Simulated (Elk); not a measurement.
## FeGe2: which magnetic order is lowest: order 1, typed as ferro ++

Elk 11.2.3 (patched build); PBE; all-electron APW+lo, Dirac cores, scalar-relativistic bands.

Parallel moments need no larger cell; this start tests for a ferromagnetic state only.

The last three numbers of an atom's line are a seed field in its sphere. It points against the wanted moment and shrinks by the factor reducebf each loop.

Contents of elk.in:

```
tasks
  0
  33
  73

xctype
  20

rgkmax
  7.0

nempty
  8

swidth
  0.001837

reducebf
  0.5

epsengy
  1e-05

maxscl
  100

lmaxi
  3

spinpol
  .true.

sppath
  './'

avec
  -5.59275135554 5.59275135554 4.63248030998
  5.59275135554 -5.59275135554 4.63248030998
  5.59275135554 5.59275135554 -4.63248030998

atoms
  2
  'Fe.in'
  2
  0.7500000000 0.7500000000 0.0000000000   0.000000 0.000000 -0.140000
  0.2500000000 0.2500000000 0.0000000000   0.000000 0.000000 -0.140000
  'Ge.in'
  4
  0.1548926100 0.6548926100 0.8097852200   0.000000 0.000000 0.000000
  0.3451073900 0.1548926100 0.5000000000   0.000000 0.000000 0.000000
  0.6548926100 0.8451073900 0.5000000000   0.000000 0.000000 0.000000
  0.8451073900 0.3451073900 0.1902147800   0.000000 0.000000 0.000000

ngridk
  10 10 10

plot3d
  0 0 0
  1 0 0
  0 1 0
  0 0 1
  25 25 25
```

On the command line:

```sh
OMP_NUM_THREADS=4 elk
```

Q: Predict the moment between the spheres and spin moment in the muffin-tin sphere.

The site moments add up to 2.49 μB, near the cell's 2.43 μB; the space between the atoms is polarised against them. Symmetry leaves 2 kinds of site among the 6 atoms, and equivalent atoms carry values of equal size.

Spin moment in the muffin-tin sphere by atom:

```csv
atom,spin moment in the muffin-tin sphere (μB)
Fe1,1.35
Fe2,1.35
Ge3,-0.05
Ge4,-0.05
Ge5,-0.05
Ge6,-0.05
```

This step gave:

```
moment between the spheres           : -0.06787 μB
magnetization                        : 2.426 μB
final state                          : ferromagnetic
```

Measured cost: 17 min on 4 threads of Arm Neoverse V1, shared host (Elk, PBE, LAPW, spin-polarised, FeGe2, 6 atoms, k-mesh 10×10×10).

[Logs and program files are shortened in this print: banners, set-up blocks, solver, clock and traceback lines can be left out without a mark of their own.]

[Logs are printed without paths, hosts, clocks, repeated set-up lines and the standing remarks that a program may print on its own settings, such as how far it seeks lower states.]

[Hosts, paths, dates, database ids (printed as entryN), source tags and the programs' standing remarks are cut or masked in the printed files.]

[Where a cell is said to come from a database of computed structures, the database is the Materials Project.]
